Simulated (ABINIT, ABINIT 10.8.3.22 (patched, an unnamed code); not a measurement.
# BeTe (F-43m): G0W0 on several meshes in ABINIT

How does the mesh move the gap of BeTe (F-43m)?

Calculated with ABINIT 10.8.3.22 (patched build); LDA and many-body steps on it, plane waves.

The database entry behind the starting cell differs from later determinations by our own check (an axis about 1.5 % short against later determinations), so it need not match the best structure at ambient conditions.

### 1. The starting structure

It takes space group F-43m (No. 216, cubic). Conventional cell: a = 5.540 Å, b = 5.540 Å, c = 5.540 Å, α = 90.00°, β = 90.00°, γ = 90.00°. Nearest to Be lie 4 Te at 2.40 Å. Nearest to Te lie 4 Be at 2.40 Å. Farther neighbours and most contacts between anions are not listed.

The cell and positions come from the Crystallography Open Database and are kept as given unless a step says otherwise. Spin-orbit coupling is left out unless a step names it.

### 2. Empty states on the mesh, 4×4×4 mesh, 85 bands

This step: ABINIT 10.8.3.22 (patched build); DFT, LDA, plane waves, norm-conserving pseudopotentials.

The sums over transitions need many empty states on a uniform mesh; this step solves for them.

File run.abi:

```
acell 3*1.0 Angstrom
rprim 
  -0.000000000000 2.770000000000 2.770000000000
  2.770000000000 -0.000000000000 2.770000000000
  2.770000000000 2.770000000000 -0.000000000000
ntypat 2
znucl 4 52
natom 2
typat 1 2
xred 
  0.000000000000 0.000000000000 0.000000000000
  0.250000000000 0.250000000000 0.250000000000
pp_dirpath "pseudos"
pseudos "Be.upf, Te.upf"
ecut 38
ngkpt 4 4 4
nshiftk 1
shiftk 0 0 0
kptopt 1
chksymbreak 0
iscf -2
irdden 1
istwfk *1
nband 85
nbdbuf 6
tolwfr 1e-09
nstep 60
prtvol 0
indata_prefix "in"
outdata_prefix "out"
tmpdata_prefix "tmp"
```

On the command line:

```bash
$ abinit run.abi > log
```

Numbers of over 12 decimals in the logs are rounded to 6 here.

The log of the run:

```text
.Version 10.8.3.22 of ABINIT. v10.8.2 released Aug 2026.

 Symmetries : space group F-4 3 m (#216); Bravais cF (face-center cubic)
[... echo of the input left out ...]
== DATASET  1 ==================================================================
-   mpi_nproc: 1, omp_nthreads: -1 (-1 if OMP is not activated)

--- !DatasetInfo
iteration_state: {dtset: 1, }
dimensions: {natom: 2, nkpt: 8, mband: 85, nsppol: 1, nspinor: 1, nspden: 1, mpw: 3250, }
cutoff_energies: {ecut:  38.0, pawecutdg:  -1.0, }
[...]
2.26744    2.58686    2.58686    2.58686    2.67384    2.67384    2.68820    2.68820
   2.68820    2.71728    2.82200    2.82200    2.82200    2.97222    3.00948    3.00948
   3.00948    3.05354    3.05354    3.06437    3.17384
 prteigrs : prtvol=0 or 1, do not print more k-points.

== END DATASET(S) ==============================================================
================================================================================

 -outvars: echo values of variables after computation  --------
            nband          85
             nkpt           8
          spgroup         216
 [... the other variables as echoed above ...]

 Calculation completed.
```

It took 72 s on 1 MPI rank of Intel Xeon Platinum 8259CL at 2.50GHz (Skylake/Cascade Lake), shared host; peak memory 0.1 GiB.

This step gave:

```yaml
gap: 1.775 eV
k_of_the_valence_top: 0, 0, 0
k_of_the_conduction_bottom: 0.5, 0.5, 0
least_direct_gap: 3.600 eV
k_points_computed: 8
lowest_point_of_the_top_converged_band_above_the_valence_top: 70.0731 eV
```

On this mesh the gap is 1.775 eV.

The density comes from a self-consistent run that is not shown.

### 3. Screening, 4×4×4 mesh, 38 bands, screening to 114.3 eV

The RPA dielectric matrix is built and inverted for each q.

This step: RPA screening on LDA, plane waves, norm-conserving pseudopotentials.

run.abi, as its differences from that of step 2:

```diff
@@ -20,10 +20,11 @@
 chksymbreak 0
-iscf -2
-irdden 1
 istwfk *1
-nband 85
-nbdbuf 6
-tolwfr 1e-09
-nstep 60
-prtvol 0
+occopt 1
+irdwfk 1
+optdriver 3
+nband 38
+ecuteps 4.2
+inclvkb 2
+awtr 1
+symchi 1
 indata_prefix "in"
```

On the command line:

```bash
$ abinit run.abi > log
```

The log of the run:

```text
.Version 10.8.3.22 of ABINIT. v10.8.2 released Aug 2026.

 Symmetries : space group F-4 3 m (#216); Bravais cF (face-center cubic)
[... echo of the input left out ...]
== DATASET  1 ==================================================================
-   mpi_nproc: 1, omp_nthreads: -1 (-1 if OMP is not activated)

--- !DatasetInfo
iteration_state: {dtset: 1, }
dimensions: {natom: 2, nkpt: 8, mband: 38, nsppol: 1, nspinor: 1, nspden: 1, mpw: 3250, }
cutoff_energies: {ecut:  38.0, pawecutdg:  -1.0, }
electrons: {nelect:   2.00000000E+01, charge:   0.00000000E+00, occopt:   1.00000000E+00, tsmear:   1.00000000E-02, }

 SCREENING: Calculation of the susceptibility and dielectric matrices

 Based on a program developped by R.W. Godby, V. Olevano, G. Onida, and L. Reining.
 Incorporated in ABINIT by V. Olevano, G.-M. Rignanese, and M. Torrent.
.Using double precision arithmetic ; gwpc =  8

[... cell and pseudopotentials left out ...]
--------------------------------------------------------------------------------

 ==== K-mesh for the wavefunctions ====
 Number of points in the irreducible wedge :     8
[... list of points left out ...]
 Together with 24 symmetry operations and time-reversal symmetry
 yields    64 points in the full Brillouin Zone.

 ==== Q-mesh for the screening function ====
 Number of points in the irreducible wedge :     8
[... list of points left out ...]
 Together with 24 symmetry operations and time-reversal symmetry
 yields    64 points in the full Brillouin Zone.

 setmesh: FFT mesh size selected  =    27x   27x   27
          total number of points  =        19683

 vcoul_init : cutoff-mode = AUXILIARY_FUNCTION
 q-points for optical limit:   1
     1)      0.000010    0.000020    0.000030

- screening: taking advantage of time-reversal symmetry
- Maximum band index for partially occupied states nbvw = 10
- Remaining bands to be divided among processors   nbcw = 28
- Number of bands treated by each node ~28

 Number of electrons calculated from density =   20.0000; Expected =   20.0000
 average of density, n =  0.069721
 r_s =    1.5072
 omega_plasma =   25.4705 [eV]

 calculating chi0 at frequencies [eV] :
  1    0.000000E+00    0.000000E+00
  2    0.000000E+00    2.547051E+01

--------------------------------------------------------------------------------
  q-point number  1        q = ( 0.000000, 0.000000, 0.000000) [r.l.u.]
--------------------------------------------------------------------------------
[... chi0 elements left out ...]
 For q-point:  0.000010 0.000020 0.000030
  dielectric constant =   9.2587
  dielectric constant without local fields =  10.5380

  Average fulfillment of the sum rule on Im[epsilon] for q-point    1 :     43.36  [%]
[... wings left out ...]
  q-point number  2        q = ( 0.250000, 0.000000, 0.000000) [r.l.u.]
--------------------------------------------------------------------------------
[... chi0 elements left out ...]
  Average fulfillment of the sum rule on Im[epsilon] for q-point    2 :     60.95  [%]

 [... 6 further q-points ...]
```

Wall time 20 s (1 MPI rank); peak memory 0.19 GiB.

This step gave:

| Property | Result |
| --- | --- |
| ε∞ with local fields, on this mesh, along the program's q direction | 9.259 |
| the same without local fields | 10.54 |
| plasma frequency | 25.47 eV |
| plane waves in the screening matrix | 113 |

Local fields lower ε∞ by 12 %. On a Γ-centred mesh this coarse the value itself is usually too large, while a short band sum pulls it down.

### 4. 4×4×4

The self-energy is evaluated for the states that the input lists, and the levels follow from it, in one-shot runs by the linearised quasiparticle equation.

This step: G0W0 on LDA, plane waves, norm-conserving pseudopotentials.

run.abi, as its differences from that of step 3:

```diff
@@ -23,8 +23,17 @@
 irdwfk 1
-optdriver 3
+optdriver 4
 nband 38
+gwcalctyp 0
+ecutsigx 38
+symsigma 1
+nkptgw 2
+kptgw 
+  0.0000000000 0.0000000000 0.0000000000
+  0.5000000000 0.5000000000 0.0000000000
+bdgw 
+  8 13
+  9 12
 ecuteps 4.2
-inclvkb 2
-awtr 1
-symchi 1
+irdscr 1
+ppmodel 1
 indata_prefix "in"
```

On the command line:

```bash
$ abinit run.abi > log
```

The log of the run:

```text
.Version 10.8.3.22 of ABINIT. v10.8.2 released Aug 2026.

 Symmetries : space group F-4 3 m (#216); Bravais cF (face-center cubic)
[... echo of the input left out ...]
== DATASET  1 ==================================================================
-   mpi_nproc: 1, omp_nthreads: -1 (-1 if OMP is not activated)

--- !DatasetInfo
iteration_state: {dtset: 1, }
dimensions: {natom: 2, nkpt: 8, mband: 38, nsppol: 1, nspinor: 1, nspden: 1, mpw: 3250, }
cutoff_energies: {ecut:  38.0, pawecutdg:  -1.0, }
electrons: {nelect:   2.00000000E+01, charge:   0.00000000E+00, occopt:   1.00000000E+00, tsmear:   1.00000000E-02, }

 SIGMA: Calculation of the GW corrections

 Based on a program developped by R.W. Godby, V. Olevano, G. Onida, and L. Reining.
 Incorporated in ABINIT by V. Olevano, G.-M. Rignanese, and M. Torrent.
.Using double precision arithmetic ; gwpc =  8

[... cell and pseudopotentials left out ...]
--------------------------------------------------------------------------------

 ==== K-mesh for the wavefunctions ====
 Number of points in the irreducible wedge :     8
[... list of points left out ...]
 Together with 24 symmetry operations and time-reversal symmetry
 yields    64 points in the full Brillouin Zone.

 ==== Q-mesh for screening function ====
 Number of points in the irreducible wedge :     8
[... list of points left out ...]
 Together with 24 symmetry operations and time-reversal symmetry
 yields    64 points in the full Brillouin Zone.

 vcoul_init : cutoff-mode = AUXILIARY_FUNCTION
 q-points for optical limit:   1
     1)      0.000010    0.000020    0.000030
 setmesh: FFT mesh size selected  =    45x   45x   45
          total number of points  =        91125

 Number of electrons calculated from density =   20.0000; Expected =   20.0000
 average of density, n =  0.069721
 r_s =    1.5072
 omega_plasma =   25.4705 [eV]

 === KS Band Gaps ===
  >>>> For spin  1
   Minimum direct gap =   3.6005 [eV], located at k-point      :   0.0000  0.0000  0.0000
   Fundamental gap    =   1.7748 [eV], Top of valence bands at :   0.0000  0.0000  0.0000
                                       Bottom of conduction at :   0.5000  0.5000  0.0000
 SIGMA fundamental parameters:
 PLASMON POLE MODEL  1
 number of plane-waves for SigmaX                 3143
 number of plane-waves for SigmaC and W            113
 number of plane-waves for wavefunctions          3143
 number of bands                                    38
 number of independent spin polarizations            1
 number of spinorial components                      1
 number of k-points in IBZ                           8
 number of q-points in IBZ                           8
 number of symmetry operations                      24
 number of k-points in BZ                           64
 number of q-points in BZ                           64
 number of frequencies for dSigma/dE                 9
 frequency step for dSigma/dE [eV]                0.25
 number of omega for Sigma on real axis              0
 max omega for Sigma on real axis  [eV]           0.00
 zcut for avoiding poles [eV]                     0.10

 EPSILON^-1 parameters (SCR file):
 dimension of the eps^-1 matrix on file            113
 dimension of the eps^-1 matrix used               113
 number of plane-waves for wavefunctions          3143
 number of bands                                    38
 number of q-points in IBZ                           8
 number of frequencies                               2
 number of real frequencies                          1
 number of imag frequencies                          1

 matrix elements of self-energy operator (all in [eV])

 Perturbative Calculation

--- !SelfEnergy_ee
iteration_state: {dtset: 1, }
kpoint     : [   0.000,    0.000,    0.000, ]
spin       : 1
KS_gap     :    3.600
QP_gap     :    5.169
Delta_QP_KS:    1.569
data: !SigmaeeData |
     Band     E0 <VxcDFT>   SigX SigC(E0)      Z dSigC/dE  Sig(E)    E-E0       E
        8   4.477 -12.924 -15.485   1.835   0.808  -0.238 -13.510  -0.586   3.891
        9   4.477 -12.924 -15.485   1.835   0.808  -0.238 -13.510  -0.586   3.891
       10   4.477 -12.924 -15.485   1.835   0.808  -0.238 -13.510  -0.586   3.891
       11   8.077 -10.658  -5.759  -3.679   0.805  -0.242  -9.676   0.983   9.060
       12   8.077 -10.658  -5.759  -3.679   0.805  -0.242  -9.676   0.983   9.060
       13   8.077 -10.658  -5.759  -3.679   0.805  -0.242  -9.676   0.983   9.060

--- !SelfEnergy_ee
iteration_state: {dtset: 1, }
kpoint     : [   0.500,    0.500,    0.000, ]
spin       : 1
KS_gap     :    4.592
QP_gap     :    5.953
Delta_QP_KS:    1.362
data: !SigmaeeData |
     Band     E0 <VxcDFT>   SigX SigC(E0)      Z dSigC/dE  Sig(E)    E-E0       E
        9   1.660 -11.681 -14.969   2.426   0.791  -0.265 -12.363  -0.682   0.979
       10   1.660 -11.681 -14.969   2.426   0.791  -0.265 -12.363  -0.682   0.979
       11   6.252  -9.265  -4.980  -3.454   0.818  -0.222  -8.585   0.680   6.932
       12   7.107  -9.984  -5.491  -3.497   0.812  -0.231  -9.175   0.809   7.916

== END DATASET(S) ==============================================================
================================================================================

 -outvars: echo values of variables after computation  --------
           etotal      0.0000000000E+00
            nband          38
             nkpt           8
          spgroup         216
 [... the other variables as echoed above ...]

 Calculation completed.
```

The job ended after 7.9 s (1 MPI rank; peak memory 0.24 GiB).

This step gave:

| Item | Value |
| --- | --- |
| G0W0 gap on the points computed | 3.041 eV |
| starting gap on the mesh | 1.775 eV |
| k of the valence top | 0, 0, 0 |
| k of the conduction bottom | 0.5, 0.5, 0 |
| Z at the valence top | 0.808 |
| Z at the conduction bottom | 0.818 |
| least direct G0W0 gap on the computed points | 5.169 eV |

The gap on the mesh goes from 1.77 eV to 3.04 eV, a correction of +1.27 eV.

### 5. Empty states on the mesh, 6×6×6 mesh, 42 bands

This step: DFT, LDA, plane waves, norm-conserving pseudopotentials.

run.abi, as its differences from that of step 4:

```diff
@@ -15,3 +15,3 @@
 ecut 38
-ngkpt 4 4 4
+ngkpt 6 6 6
 nshiftk 1
@@ -20,20 +20,10 @@
 chksymbreak 0
+iscf -2
+irdden 1
 istwfk *1
-occopt 1
-irdwfk 1
-optdriver 4
-nband 38
-gwcalctyp 0
-ecutsigx 38
-symsigma 1
-nkptgw 2
-kptgw 
-  0.0000000000 0.0000000000 0.0000000000
-  0.5000000000 0.5000000000 0.0000000000
-bdgw 
-  8 13
-  9 12
-ecuteps 4.2
-irdscr 1
-ppmodel 1
+nband 42
+nbdbuf 4
+tolwfr 1e-09
+nstep 60
+prtvol 0
 indata_prefix "in"
```

On the command line:

```bash
$ abinit run.abi > log
```

The log of the run:

```text
.Version 10.8.3.22 of ABINIT. v10.8.2 released Aug 2026.

 Symmetries : space group F-4 3 m (#216); Bravais cF (face-center cubic)
[... echo of the input left out ...]
== DATASET  1 ==================================================================
-   mpi_nproc: 1, omp_nthreads: -1 (-1 if OMP is not activated)

--- !DatasetInfo
iteration_state: {dtset: 1, }
dimensions: {natom: 2, nkpt: 16, mband: 42, nsppol: 1, nspinor: 1, nspden: 1, mpw: 3250, }
cutoff_energies: {ecut:  38.0, pawecutdg:  -1.0, }
[...]
1.14236    1.14236    1.14236    1.22050    1.22050    1.22050    1.25161    1.25161
   1.50353    1.50353    1.50353    1.52875    1.61016    1.65725    1.65725    1.65725
   1.74794    1.74797
 prteigrs : prtvol=0 or 1, do not print more k-points.

== END DATASET(S) ==============================================================
================================================================================

 -outvars: echo values of variables after computation  --------
            nband          42
             nkpt          16
          spgroup         216
 [... the other variables as echoed above ...]

 Calculation completed.
```

It took 51 s on 1 MPI rank; peak memory 0.09 GiB.

Numbers from this step:

| Property | Result |
| --- | --- |
| gap | 1.775 eV |
| k of the valence top | 0, 0, 0 |
| k of the conduction bottom | 0.5, 0.5, 0 |
| least direct gap | 3.600 eV |
| k points computed | 16 |
| lowest point of the top converged band, above the valence top | 35.19 eV |

On this mesh the gap is 1.775 eV.

### 6. Screening, 6×6×6 mesh, 38 bands, screening to 114.3 eV

This step: RPA screening on LDA, plane waves, norm-conserving pseudopotentials.

run.abi, as its differences from that of step 5:

```diff
@@ -20,10 +20,11 @@
 chksymbreak 0
-iscf -2
-irdden 1
 istwfk *1
-nband 42
-nbdbuf 4
-tolwfr 1e-09
-nstep 60
-prtvol 0
+occopt 1
+irdwfk 1
+optdriver 3
+nband 38
+ecuteps 4.2
+inclvkb 2
+awtr 1
+symchi 1
 indata_prefix "in"
```

On the command line:

```bash
$ abinit run.abi > log
```

The log of the run:

```text
.Version 10.8.3.22 of ABINIT. v10.8.2 released Aug 2026.

 Symmetries : space group F-4 3 m (#216); Bravais cF (face-center cubic)
[... echo of the input left out ...]
== DATASET  1 ==================================================================
-   mpi_nproc: 1, omp_nthreads: -1 (-1 if OMP is not activated)

--- !DatasetInfo
iteration_state: {dtset: 1, }
dimensions: {natom: 2, nkpt: 16, mband: 38, nsppol: 1, nspinor: 1, nspden: 1, mpw: 3250, }
cutoff_energies: {ecut:  38.0, pawecutdg:  -1.0, }
electrons: {nelect:   2.00000000E+01, charge:   0.00000000E+00, occopt:   1.00000000E+00, tsmear:   1.00000000E-02, }

 SCREENING: Calculation of the susceptibility and dielectric matrices

 Based on a program developped by R.W. Godby, V. Olevano, G. Onida, and L. Reining.
 Incorporated in ABINIT by V. Olevano, G.-M. Rignanese, and M. Torrent.
.Using double precision arithmetic ; gwpc =  8

[... cell and pseudopotentials left out ...]
--------------------------------------------------------------------------------

 ==== K-mesh for the wavefunctions ====
 Number of points in the irreducible wedge :    16
[... list of points left out ...]
 Together with 24 symmetry operations and time-reversal symmetry
 yields   216 points in the full Brillouin Zone.

 ==== Q-mesh for the screening function ====
 Number of points in the irreducible wedge :    16
[... list of points left out ...]
 Together with 24 symmetry operations and time-reversal symmetry
 yields   216 points in the full Brillouin Zone.

 setmesh: FFT mesh size selected  =    27x   27x   27
          total number of points  =        19683

 vcoul_init : cutoff-mode = AUXILIARY_FUNCTION
 q-points for optical limit:   1
     1)      0.000010    0.000020    0.000030

- screening: taking advantage of time-reversal symmetry
- Maximum band index for partially occupied states nbvw = 10
- Remaining bands to be divided among processors   nbcw = 28
- Number of bands treated by each node ~28

 Number of electrons calculated from density =   20.0000; Expected =   20.0000
 average of density, n =  0.069721
 r_s =    1.5072
 omega_plasma =   25.4705 [eV]

 calculating chi0 at frequencies [eV] :
  1    0.000000E+00    0.000000E+00
  2    0.000000E+00    2.547051E+01

--------------------------------------------------------------------------------
  q-point number  1        q = ( 0.000000, 0.000000, 0.000000) [r.l.u.]
--------------------------------------------------------------------------------
[... chi0 elements left out ...]
 For q-point:  0.000010 0.000020 0.000030
  dielectric constant =   7.5231
  dielectric constant without local fields =   8.6107

  Average fulfillment of the sum rule on Im[epsilon] for q-point    1 :     43.37  [%]
[... wings left out ...]
  q-point number  2        q = ( 0.166667, 0.000000, 0.000000) [r.l.u.]
--------------------------------------------------------------------------------
[... chi0 elements left out ...]
  Average fulfillment of the sum rule on Im[epsilon] for q-point    2 :     65.03  [%]

 [... 14 further q-points ...]
```

It took 2.2 min on 1 MPI rank; peak memory 0.33 GiB.

This step gave:

```yaml
eps_infinity_with_local_fields_on_this_mesh_along_the_program_s_q_direction: 7.523
the_same_without_local_fields: 8.611
plasma_frequency: 25.47 eV
plane_waves_in_the_screening_matrix: 113
```

[end of part 1 of 2]

[Paths, hosts, dates, memory and timing lines, banners, echoed tables and standing remarks are left out of the program output.]

[Logs are printed without paths, hosts, clocks, repeated set-up lines and the standing remarks that a program may print on its own settings, such as how far it seeks lower states.]

[Runs of the session that timed out or met a known fault of the program may be left out.]

[Hosts, paths, dates, database ids (printed as entryN), source tags and the programs' standing remarks are cut or masked in the printed files.]

[G0W0 gaps are taken among the corrected bands and points alone; a level outside them can change the order at an edge.]

[Where the unnamed code stands beside ABINIT at settings called matched, ABINIT's density can come from a denser mesh and the files from another edition; pairs whose starting gaps differed by over 0.03 eV were left out, so agreement reads better than it is.]
